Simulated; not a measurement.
# Calculated records

```json
{"subject": "Quasi-harmonic thermodynamics of ZnS (F-43m)", "lattice_ang": [[0.0, 2.6484, 2.6484], [2.6484, 0.0, 2.6484], [2.6484, 2.6484, 0.0]], "atoms": [["Zn", 0.25, 0.25, 0.25], ["S", 0.0, 0.0, 0.0]], "method": "DFT LDA, scalar-relativistic, plane waves, PAW; PAW set soft_1", "program": "unnamed code", "settings_of_one_run": "cutoff 487.2 eV, 12×12×12 k-mesh, fixed occupations, search for lower states off, highest temperature 800 K, 4×4×4 q-mesh, PAW set soft 1", "cost": "4 runs, 12 min in all on 8 threads of Arm Neoverse V1, shared host (the runs of this entry)", "notes": "The database entry behind the starting cell differs from later determinations by our own check (about 0.1 % short). The program’s warnings: phonon interpolation lacks quadrupole term and thermal expansion settings.", "results": {"settings_of_these_figures": "LDA, 487.2 eV, k 12×12×12, q 4×4×4", "volume_expansion_coefficient_at_298_k": "19.43 1e-6/K", "c_p_at_298_k": "22.45 J/mol-atom/K", "entropy_at_298_k": "28.73 J/mol-atom/K", "isothermal_bulk_modulus_at_298_k": "82.36 GPa", "grueneisen_parameter_at_298_k": "0.8073", "volume_at_298_k": "18.72 Å³/atom", "principal_linear_expansion_coefficients_at_298_k": "6.476, 6.476, 6.476 1e-6/K"}}
```

[Logs are printed without paths, hosts, clocks, repeated set-up lines and the standing remarks that a program may print on its own settings, such as how far it seeks lower states.]

[Hosts, paths, dates, database ids (printed as entryN), source tags and the programs' standing remarks are cut or masked in the printed files.]

[A step with changed settings may run another functional than the one named; its input shows which.]
